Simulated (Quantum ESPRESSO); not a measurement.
Computed results, one entry a study.

```json
{"subject": "LiCl: optical spectrum from first principles", "lattice_ang": [[0.0, 2.5648, 2.5648], [2.5648, -0.0, 2.5648], [2.5648, 2.5648, -0.0]], "atoms": [["Cl", 0.5, 0.5, 0.5], ["Li", 0.0, 0.0, 0.0]], "method": "DFT, PBE, plane waves with norm-conserving potentials (PseudoDojo), scalar-relativistic, independent-particle optical response without local fields and without the non-local commutator (and 2 further levels or steps)", "program": "Quantum ESPRESSO 7.5", "settings_of_one_run": "response mesh 12×12×12, line width 0.3 eV, cutoff 90 Ry", "cost": "4 runs, 6.1 min in all on 4 MPI ranks of Arm Neoverse V2, shared host (the runs of this entry)", "notes": "The database entry behind the starting cell differs from later determinations by our own check (0.1 to 0.3 % short, probably kX units). Excitons and phonon-assisted transitions are missing, and so are local fields; PBE gaps are as a rule too small, which pulls the onset down and ε∞ up. epsilon.x leaves out the commutator of the non-local potential, so its intensities are off, as a rule too high.", "results": {"electronic_dielectric_constant_eps_infinity_mean_over_x_y_and_z_by_symmetry_where_fewer_were_run_independent_particles": "3.76", "main_peak_of_im_epsilon_first_axis": "9.98 eV"}}
```

[Machine, clock, banner and «Message from routine» lines are left out of the logs.]

[Logs are printed without paths, hosts, clocks, repeated set-up lines and the standing remarks that a program may print on its own settings, such as how far it seeks lower states.]

[Hosts, paths, dates, database ids (printed as entryN), source tags and the programs' standing remarks are cut or masked in the printed files.]
